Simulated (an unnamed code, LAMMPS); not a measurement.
# Glassy 71SiO2-29BaO (mol %) (65 atoms): cheaper and dearer calculations compared

One fixed geometry of glassy 71SiO2-29BaO (mol %) (65 atoms) is solved on a ladder of settings. A setting counts as converged where the r.m.s. difference of forces stays under 1 % of the r.m.s. force.

Program: the unnamed code. Level of theory: Kohn-Sham DFT, PBE, PAW (set soft_2), plane waves. Results are calculated unless marked as measured.

### 1. The starting structure

The cell holds 65 atoms: 17 Si, 7 Ba and 41 O. Its edges and angles: a = 10.034 Å, b = 10.034 Å, c = 10.034 Å, α = 90.0°, β = 90.0°, γ = 90.0°. 65 atoms (17 Si, 7 Ba, 41 O) placed at random at 3.34 g/cm³, melted at 4000 K for 10 ps at fixed volume with the Morse and Coulomb pair potential with partial charges (Pedone, Malavasi, Menziani, Cormack and Segre, J. Phys. Chem. B 110, 11780 (2006)). Quenched from 4000 K to 300 K at 100 K/ps and fixed volume, held 10 ps at zero pressure.

What the set-up can't give: The quench rate of 100 K/ps is many orders above laboratory rates, so the cell is likely richer in defects and strain than a real sample. The network of bonds at the start is that of the classical potential that made the cell, and needn't be the one that DFT or experiment would give. The Brillouin zone is sampled at Γ only, in a cell whose shortest periodic width is 10 Å. The levels lack spin–orbit coupling, which is large for the heavy elements here.

### 2. Making the structure

A classical potential supplies the starting structure, since it reaches far longer times than DFT.

This step: classical MD, Morse and Coulomb pair potential with partial charges (Pedone, Malavasi, Menziani, Cormack and Segre, J. Phys. Chem. B 110, 11780 (2006)) (LAMMPS 22 Jul 2025 - Update 4).

Contents of in.lmp:

```
# melt-quench of Si17Ba7O41
units metal
atom_style charge
boundary p p p
region box block 0 10.1352 0 10.1352 0 10.1352
create_box 3 box
mass 1 28.0850   # Si
mass 2 137.3270   # Ba
mass 3 15.9990   # O
create_atoms 1 random 17 567148 NULL overlap 1.5 maxtry 2000
create_atoms 2 random 7 567155 NULL overlap 1.5 maxtry 2000
create_atoms 3 random 41 567162 NULL overlap 1.5 maxtry 2000
pair_style hybrid/overlay pedone 5.5 coul/long 8.0
pair_coeff * * coul/long
pair_coeff 1 3 pedone 0.340554 2.006700 2.100000 1   # Si-O
pair_coeff 2 3 pedone 0.065011 1.547596 3.393410 5   # Ba-O
pair_coeff 3 3 pedone 0.042395 1.379316 3.618701 22   # O-O
set type 1 charge 2.4
set type 2 charge 1.2
set type 3 charge -1.2
kspace_style pppm 1.0e-4
neigh_modify delay 0 every 1 check yes
thermo_style custom step time temp pe press density
thermo_modify norm yes
timestep 0.002
thermo 100
min_style cg
minimize 1e-4 1e-4 200 2000
reset_timestep 0
velocity all create 4000 567149 mom yes dist gaussian
fix lim all nve/limit 0.05
fix lan all langevin 4000 4000 0.2 567150 zero yes
thermo 500
run 1000 post no
# [... 7 lines left out ...]
fix md all nvt temp 4000 300 0.2
run 18500 post no
unfix md
thermo 1666
fix md all npt temp 300 300 0.2 iso 0 0 2
run 5000 post no
unfix md
write_dump all custom glass.dump id type xs ys zs modify sort id
```

Started as:

```bash
$ lmp -in in.lmp -log none -nocite
```

Numbers of over 12 decimals in the logs are rounded to 6 here.

What it wrote:

```text
LAMMPS (22 Jul 2025 - Update 4)
Created orthogonal box = (0 0 0) to (10.1352 10.1352 10.1352)
Created 17 atoms
Created 7 atoms
Created 41 atoms
PPPM initialization ...
  G vector (1/distance) = 0.38901066
  grid = 12 12 12
  estimated relative force accuracy = 3.9897591e-05
   Step          Time           Temp          PotEng         Press         Density
         0   0              0             -3.1181586      548548.96      3.3409692
        93   0.186          0             -15.247212     -9908.8174      3.3409692
Minimization stats:
  Stopping criterion = energy tolerance
  Energy initial, next-to-last, final =
     -3.11815856903384  -15.2458337784306  -15.2472115030537
  Force two-norm initial, final = 239.5976 1.7071935
  Iterations, force evaluations = 93 122
   Step          Time           Temp          PotEng         Press         Density
         0   0              4000          -15.247212      24040.163      3.3409692
       500   1              2314.8748     -15.029451     -30840.281      3.3409692
      1000   2              2273.0469     -15.041894     -8644.9971      3.3409692
   Step          Time           Temp          PotEng         Press         Density
      1000   2              2273.0469     -15.041894     -8644.9971      3.3409692
      1666   3.332          4118.2273     -14.695193      49209.472      3.3409692
      2499   4.998          3660.6494     -14.833392      29813.391      3.3409692
      3332   6.664          4160.9333     -14.623605      13494.556      3.3409692
      4165   8.33           3899.269      -14.616708     -16518.185      3.3409692
      4998   9.996          3805.3588     -14.696704      2246.3221      3.3409692
      5831   11.662         4007.62       -14.688036      19110.22       3.3409692
[... 1 line left out ...]
   Step          Time           Temp          PotEng         Press         Density
[... 12 lines left out ...]
   Step          Time           Temp          PotEng         Press         Density
[... 1 line left out ...]
     24990   49.98          291.94957     -15.326887      2250.3514      3.4268548
     26656   53.312         289.55771     -15.330727      4823.8534      3.4459771
     28322   56.644         313.0739      -15.326151     -5553.658       3.3755075
     29500   59             371.87211     -15.31881      -369.39699      3.4433825
```

### 3. Plane-wave single point

This run is the reference for what follows, at a cutoff of 420 eV.

Contents of input.yaml:

```yaml
crystal:
  lattice:
    - [10.03371, 0.0, 0.0]
    - [0.0, 10.03371, 0.0]
    - [0.0, 0.0, 10.03371]
  atoms:
    - { symbol: Si, position: [0.11357, 0.99035, 0.42734] }
    - { symbol: Si, position: [0.4902, 0.21022, 0.30384] }
    - { symbol: Si, position: [0.25095, 0.2477, 0.52964] }
    - { symbol: Si, position: [0.0467, 0.48182, 0.54924] }
    - { symbol: Si, position: [0.54821, 0.71713, 0.21064] }
    - { symbol: Si, position: [0.96962, 0.06284, 0.90884] }
    - { symbol: Si, position: [0.91392, 0.34984, 0.3108] }
    - { symbol: Si, position: [0.28025, 0.8308, 0.6367] }
    - { symbol: Si, position: [0.33618, 0.2511, 0.05704] }
    - { symbol: Si, position: [0.71901, 0.49058, 0.10124] }
    - { symbol: Si, position: [0.70752, 0.21737, 0.95245] }
    - { symbol: Si, position: [0.30381, 0.75517, 0.03465] }
    - { symbol: Si, position: [0.16739, 0.01213, 0.12585] }
    - { symbol: Si, position: [0.54347, 0.6739, 0.53184] }
    - { symbol: Si, position: [0.8237, 0.05501, 0.40665] }
    - { symbol: Si, position: [0.27685, 0.10702, 0.79791] }
    - { symbol: Si, position: [0.63683, 0.99748, 0.17784] }
    - { symbol: Ba, position: [0.94289, 0.72832, 0.25714] }
    - { symbol: Ba, position: [0.34876, 0.48686, 0.78065] }
    - { symbol: Ba, position: [0.60452, 0.93869, 0.76737] }
    - { symbol: Ba, position: [0.70333, 0.34309, 0.58931] }
    - { symbol: Ba, position: [0.29533, 0.51108, 0.29004] }
    - { symbol: Ba, position: [0.04212, 0.45576, 0.97876] }
    - { symbol: Ba, position: [0.91591, 0.73325, 0.72655] }
    - { symbol: O, position: [0.73105, 0.06742, 0.536] }
    - { symbol: O, position: [0.26638, 0.91969, 0.03454] }
    - { symbol: O, position: [0.19863, 0.73442, 0.71687] }
    - { symbol: O, position: [0.86822, 0.18849, 0.93292] }
    - { symbol: O, position: [0.61152, 0.85281, 0.13558] }
    - { symbol: O, position: [0.88153, 0.95908, 0.83365] }
    - { symbol: O, position: [0.65951, 0.09836, 0.05295] }
    - { symbol: O, position: [0.01437, 0.47569, 0.705] }
    - { symbol: O, position: [0.92657, 0.4098, 0.46817] }
    - { symbol: O, position: [0.28986, 0.21636, 0.67806] }
    - { symbol: O, position: [0.61182, 0.28652, 0.36149] }
    - { symbol: O, position: [0.05667, 0.62325, 0.47693] }
    - { symbol: O, position: [0.41554, 0.77459, 0.58211] }
    - { symbol: O, position: [0.4002, 0.70326, 0.92606] }
    - { symbol: O, position: [0.64644, 0.22652, 0.81043] }
    - { symbol: O, position: [0.15943, 0.69892, 0.06104] }
    - { symbol: O, position: [0.36806, 0.23664, 0.42084] }
    - { symbol: O, position: [0.20363, 0.90507, 0.52274] }
    - { symbol: O, position: [0.51704, 0.05796, 0.27053] }
    - { symbol: O, position: [0.5984, 0.5838, 0.15404] }
    - { symbol: O, position: [0.80131, 0.5812, 0.00276] }
    - { symbol: O, position: [0.15414, 0.9646, 0.27634] }
    - { symbol: O, position: [0.0544, 0.37624, 0.25085] }
    - { symbol: O, position: [0.28756, 0.40001, 0.02146] }
    - { symbol: O, position: [0.12395, 0.10637, 0.84477] }
    - { symbol: O, position: [0.17681, 0.38871, 0.52842] }
    - { symbol: O, position: [0.57809, 0.71881, 0.36979] }
    - { symbol: O, position: [0.38654, 0.73058, 0.1851] }
    - { symbol: O, position: [0.44554, 0.27381, 0.17185] }
    - { symbol: O, position: [0.32642, 0.96804, 0.74277] }
    - { symbol: O, position: [0.95514, 0.96452, 0.4426] }
    - { symbol: O, position: [0.02307, 0.00619, 0.05228] }
    - { symbol: O, position: [0.47524, 0.53488, 0.53714] }
    - { symbol: O, position: [0.87687, 0.19634, 0.34269] }
    - { symbol: O, position: [0.36521, 0.17315, 0.9147] }
    - { symbol: O, position: [0.82124, 0.45128, 0.21825] }
    - { symbol: O, position: [0.22248, 0.1579, 0.12429] }
    - { symbol: O, position: [0.75756, 0.98416, 0.28035] }
    - { symbol: O, position: [0.14666, 0.14254, 0.4852] }
    - { symbol: O, position: [0.67479, 0.35781, 0.03018] }
    - { symbol: O, position: [0.67314, 0.687, 0.62028] }
kpoints:
  mp_grid: { grid: [1, 1, 1] }
hamiltonian:
  xc: pbe
scf:
  occupations: { method: fermi_dirac, width: 0.05 }
output:
  forces: true
  stress: true
  populations: true
  dos:
    method: { smearing: { sigma: 0.1 } }
    de: 0.1
    projected: { site_lists: { Ba: [Ba], O: [O], Si: [Si] } }
  eigenvalues: true
  write_density: true
  write_potential: true
  volumetric_format: npy
```

Started as:

```bash
$ dft run input.yaml --threads 4 --pin off --max-ram 8192MiB --backend cpu --events-out ev --progress --plain --runs-dir out
```

What it wrote:

```text
Engine: dft, x86_64-unknown-linux-gnu
Pseudopotentials: kind: paw
Pseudopotential: Si, paw, valence charge 4, recommended cutoff 420 eV (normal), Si.paw
Pseudopotential: Ba, paw, valence charge 10, recommended cutoff 420 eV (normal), Ba.paw
Pseudopotential: O, paw, valence charge 6, recommended cutoff 420 eV (normal), O.paw
Functional definition: PBE
  parameter kappa = 0.804
  parameter beta = 0.066725
  exchange = pbe_x(kappa = kappa, mu = beta*pi^2/3)
  correlation = pbe_c(beta = beta)
Crystal: 65 atoms, lattice volume = 1010.147 Å³
Basis set: ecut = 420 eV, 19837 PW (Γ), exchange–correlation on 144×144×144 points (8 copies of the dense FFT grid, shifted against one another)
Bands: 257, of which v1, the nominal top of the filled ones, is band 192 counted from 1 (191 counted from 0)
Symmetry: 1 space group operations
Space group: P1 (ITA 1), of the structure as read, at distance tolerance 1.0e-4 Å
k-points: 1
Non-local potential: Si, projectors of the file, l = 0: 2, l = 1: 2, l = 2: 2
Non-local potential: Ba, projectors of the file, l = 0: 3, l = 1: 2, l = 2: 2, l = 3: 2
Non-local potential: O, projectors of the file, l = 0: 2, l = 1: 2, l = 2: 1
PAW form: soft (Blöchl's): semilocal exchange-correlation on the pseudo side does not see the compensation charge
PAW one-centre angular grid: Si, 110 points (default); XC on 64 Gauss nodes
PAW one-centre angular grid: Ba, 194 points (default); XC on 64 Gauss nodes
PAW one-centre angular grid: O, 110 points (default); XC on 64 Gauss nodes
Initial density: superposition of atomic densities (neutral atoms: chi_scale 0, normalization atom), corrected by the library's trained network
Initial wavefunctions: pseudopotential atomic-orbital guess
Functional: x = pbe(κ = 0.804, μ = 0.219515), c = pbe(β = 0.066725)
SCF iter   1: F=—  HF=-75795.031804 eV  |F-HF|=—  |Δ(HF+E_count)|=         —  Δρ=1.97e-3  dr2=3.72e-2  ethr=1.77e-3  ⟨swp⟩=7.0  Hψ=1319  notcnv=0  defer=42
preconditioner: auto → Resta (q_TF=auto, 2.322 Å⁻¹)  ε∞=3.3  [insulator: Δε(μ)=3.645 eV  Ē_g=14.664 eV  σ=0.050 eV  W_gap=1.00  n_scr=202 (ndim 8)  ℏωp=22.5 eV  f_vac=0.122  D(μ)=0.00/eV (n_scr^D=0)  ε∞_Penn≈3.3]
SCF iter   2: F=—  HF=-75795.037614 eV  |F-HF|=—  |Δ(HF+E_count)|=   5.81e-3  Δρ=1.01e-3  dr2=8.84e-3  ethr=9.70e-6  ⟨swp⟩=2.0  Hψ=487  notcnv=0  defer=50
SCF iter   3: F=—  HF=-75795.041231 eV  |F-HF|=—  |Δ(HF+E_count)|=   3.62e-3  Δρ=4.44e-4  dr2=2.36e-3  ethr=2.30e-6  ⟨swp⟩=2.0  Hψ=355  notcnv=0  defer=50
SCF iter   4: F=—  HF=-75795.041604 eV  |F-HF|=—  |Δ(HF+E_count)|=   3.73e-4  Δρ=1.22e-4  dr2=1.83e-4  ethr=6.15e-7  ⟨swp⟩=2.0  Hψ=355  notcnv=0  defer=50
SCF iter   5: F=—  HF=-75795.041655 eV  |F-HF|=—  |Δ(HF+E_count)|=   5.05e-5  Δρ=7.97e-5  dr2=5.76e-5  ethr=4.78e-8  ⟨swp⟩=2.0  Hψ=355  notcnv=0  defer=50
SCF iter   6: F=—  HF=-75795.043090 eV  |F-HF|=—  |Δ(HF+E_count)|=   1.44e-3  Δρ=1.98e-5  dr2=4.13e-6  ethr=1.50e-8  ⟨swp⟩=2.0  Hψ=379  notcnv=0  defer=50
SCF iter   7: F=—  HF=-75795.043092 eV  |F-HF|=—  |Δ(HF+E_count)|=   2.50e-6  Δρ=8.77e-6  dr2=7.90e-7  ethr=1.08e-9  ⟨swp⟩=2.0  Hψ=410  notcnv=0  defer=60
SCF iter   8: F=—  HF=-75795.043093 eV  |F-HF|=—  |Δ(HF+E_count)|=   6.79e-7  Δρ=6.60e-6  dr2=3.69e-7  ethr=2.06e-10  ⟨swp⟩=2.0  Hψ=355  notcnv=0  defer=60
SCF iter   9: F=-75795.043093 eV  HF=-75795.043093 eV  |F-HF|=1.87e-8  |Δ(HF+E_count)|=   8.48e-9  Δρ=1.29e-6  dr2=1.74e-8  ethr=2.60e-11  ⟨swp⟩=24.0  Hψ=2800  notcnv=0
SCF 1 converged in 9 iterations: F = -75795.043093 eV  dr2 = 1.74e-8
  greatest PAW one-centre occupation: 0.955 electrons in one spin orbital (limit 2), on the Ba atom at site 20 (counted from 0), in its partial waves of l = 0
SCF converged after 9 iterations
Free energy (F): -75795.043093 eV
Harris-Foulkes:  -75795.043093 eV  (|F-HF|=1.87e-8)
Internal energy: -75795.043093 eV  (E = F + TS)
E sigma→0 (E₀):  -75795.043093 eV
Fermi energy:    6.652153 eV
--- Per-component energies (eV) ---
  E_band       = -1451.733636
  E_kinetic    = 9273.428152
  E_local      = -23967.720251  (includes V_loc(G=0)·N_el)
  E_nonlocal   = 2787.431986
  E_hartree    = 8960.499367
  E_xc         = -5186.773259
  E_vxc        = -5665.514422  (∫ρ·V_xc dr)
  E_paw        = -51816.956750  (= ΣΔE_a)
  E_vpaw       = -1800.462037  (= ΣTr[D̂ρ^β])
  E_aug_tail   = 0.104458  (compensation charges beyond the density's cutoff)
  E_ewald      = -15845.056797
  E_smearing   = -0.000000  (= −TS)
  E_closure    = -0.000000  (closes the sum)
  Σ components = -75795.043093   (vs F -75795.043093, Δ=0.00e0)
--- Forces (eV/Å), atoms counted from 1 ---
  atom   1  Si     0.63717446     3.06496343     1.76295281
  atom   2  Si     0.90618575     0.28221068     5.04105130
  atom   3  Si     0.32812266    -0.06924470    -2.12488761
  atom   4  Si    -0.77469182     0.61708392     0.20298973
  atom   5  Si    -1.81628896     3.38082534     0.92398765
  atom   6  Si     1.50223764     0.27867354    -0.00845473
  atom   7  Si     0.53619913     0.29812138     1.50849748
  atom   8  Si     1.17841163     2.20361841     1.78716745
  atom   9  Si    -1.24296350     0.40012403    -0.93948727
  atom  10  Si     0.61984623     0.85984947    -0.92618310
  atom  11  Si     0.63919817     0.83429694     0.75612627
  atom  12  Si    -0.26072407     1.78125722     1.14322593
  atom  13  Si     0.41388787    -1.61104183    -2.68210472
  atom  14  Si    -0.68912856     1.40010181    -1.13535954
[...]
atom  64  O     -0.62391784    -1.71974494    -0.64198114
  atom  65  O      1.07630618     1.00029390     0.90093603
  max |Σ_I F_I| component: 3.23e-5 eV/Å
--- Stress (GPa, compression-positive) ---
        5.710149       1.056450       1.024231
        1.056448       5.796055       0.197406
        1.024233       0.197405       3.492070
  P = ⅓ Tr σ = 4.9994 GPa (49.994 kbar)
--- Band table (eV) ---
  k-point 0: bands = ["-22.3430", "-21.7644", "-21.3611", "-21.3387", [... 241 levels ...], "12.9234", "12.9432", "12.9988", "13.0213", "13.0842", "13.1217", "13.1592", "13.1705", "13.2428", "13.2746", "13.3136", "13.3422"]
--- Löwdin populations: 65 sites ---
  site symbol       q [e]
     0     Si      2.2316
     1     Si      2.3025
     2     Si      2.2443
[...]
64      O      7.0212
  spilling = 0.014213 (of n_electrons = 384.000000)
```

Wall time 6.7 s (4 threads of Intel Xeon 6975P-C (Granite Rapids), shared host); peak memory 1.2 GiB; 22 s of CPU time.

Read from the output:

```
free energy                                      : -75795.0431 eV
free energy per atom                             : -1166.0776 eV/atom
SCF cycles                                       : 9
pressure                                         : 4.999 GPa
r.m.s. force component                           : 1.34 eV/Å
longest force                                    : 5.13 eV/Å
Fermi energy                                     : 6.652 eV
gap (highest filled to lowest empty level) : 3.581 eV
spilling of the projection                       : 0.01421
```

The r.m.s. force component of 1.3 eV/Å and the pressure of 5.0 GPa set the scale for the differences below.

### 4. Cutoff 300 eV

The basis is cut, and this run measures the price in accuracy. It goes from 420 to 300 eV.

Changes to input.yaml since step 3:

```diff
@@ -22,4 +22,3 @@
   eigenvalues: true
-  write_density: true
-  write_potential: true
-  volumetric_format: npy
+basis:
+  ecutwfc: "300 eV"
```

What it wrote:

```text
Warning: basis.ecutwfc = 300 eV is below the records' recommended 420 eV, and the density's cutoff is lower with it unless basis.ecutrho_ratio is high enough to keep the records' density cutoff: compare with a run at a higher cutoff
[...]
Crystal: 65 atoms, lattice volume = 1010.147 Å³
Basis set: ecut = 300 eV, 11837 PW (Γ), exchange–correlation on 120×120×120 points (8 copies of the dense FFT grid, shifted against one another)
Bands: 257, of which v1, the nominal top of the filled ones, is band 192 counted from 1 (191 counted from 0)
Symmetry: 1 space group operations
[...]
k-points: 1
[...]
SCF iter   1: F=—  HF=-75775.532775 eV  |F-HF|=—  |Δ(HF+E_count)|=         —  Δρ=1.70e-2  dr2=7.32e-1  ethr=1.77e-3  ⟨swp⟩=8.0  Hψ=1344  notcnv=0  defer=49
[...]
SCF iter  10: F=-75775.570787 eV  HF=-75775.570787 eV  |F-HF|=1.10e-8  |Δ(HF+E_count)|=   1.99e-8  Δρ=9.20e-7  dr2=1.05e-8  ethr=2.60e-11  ⟨swp⟩=5.0  Hψ=870  notcnv=0
SCF 1 converged in 10 iterations: F = -75775.570787 eV  dr2 = 1.05e-8
[...]
SCF converged after 10 iterations
Free energy (F): -75775.570787 eV
[...]
Internal energy: -75775.570787 eV  (E = F + TS)
E sigma→0 (E₀):  -75775.570787 eV
Fermi energy:    6.636587 eV
[...]
--- Forces (eV/Å), atoms counted from 1 ---
  atom   1  Si     0.65753003     3.08893595     1.76724150
  atom   2  Si     0.86046180     0.28650625     5.07445678
  atom   3  Si     0.34969661    -0.07678206    -2.13413968
  atom   4  Si    -0.76638214     0.61405617     0.20321243
  atom   5  Si    -1.79181791     3.39050135     0.90501356
  atom   6  Si     1.55781468     0.28997354    -0.03871903
  atom   7  Si     0.50722426     0.29226708     1.50620947
  atom   8  Si     1.18147804     2.23771572     1.85345325
  atom   9  Si    -1.23043201     0.38116640    -0.94385535
  atom  10  Si     0.60766433     0.84769485    -0.91547536
  atom  11  Si     0.63843995     0.82705463     0.77543495
  atom  12  Si    -0.22196780     1.78900386     1.16923278
  atom  13  Si     0.42514435    -1.62722836    -2.68349665
  atom  14  Si    -0.70584635     1.44487050    -1.17338943
[...]
atom  64  O     -0.62630607    -1.73218864    -0.64248085
  atom  65  O      1.09962687     0.99320985     0.91172955
  max |Σ_I F_I| component: 7.93e-5 eV/Å
--- Stress (GPa, compression-positive) ---
        5.733111       1.058799       1.042205
        1.058797       5.841732       0.185689
        1.042207       0.185689       3.491642
  P = ⅓ Tr σ = 5.0222 GPa (50.222 kbar)
--- Band table (eV) ---
[...]
--- Löwdin populations: 65 sites ---
  site symbol       q [e]
     0     Si      2.2153
     1     Si      2.2869
     2     Si      2.2279
[...]
64      O      7.0347
  spilling = 0.013428 (of n_electrons = 384.000000)
```

The job ended after 3.8 s (4 threads; peak memory 0.87 GiB; 13 s of CPU time).

The program notes that the cutoff lies under the one recommended for these potentials.

Forces differ from the reference by 22 meV/Å r.m.s., 1.6 % of their size, over a tolerance of 1 %; the energy by +300 meV/atom, the pressure by +0.023 GPa and the gap by -0.030 eV. The setting is coarser than the default on purpose.

[end of part 1 of 5]

[Logs are printed without paths, hosts, clocks, repeated set-up lines and the standing remarks that a program may print on its own settings, such as how far it seeks lower states.]

[Hosts, paths, dates, database ids (printed as entryN), source tags and the programs' standing remarks are cut or masked in the printed files.]
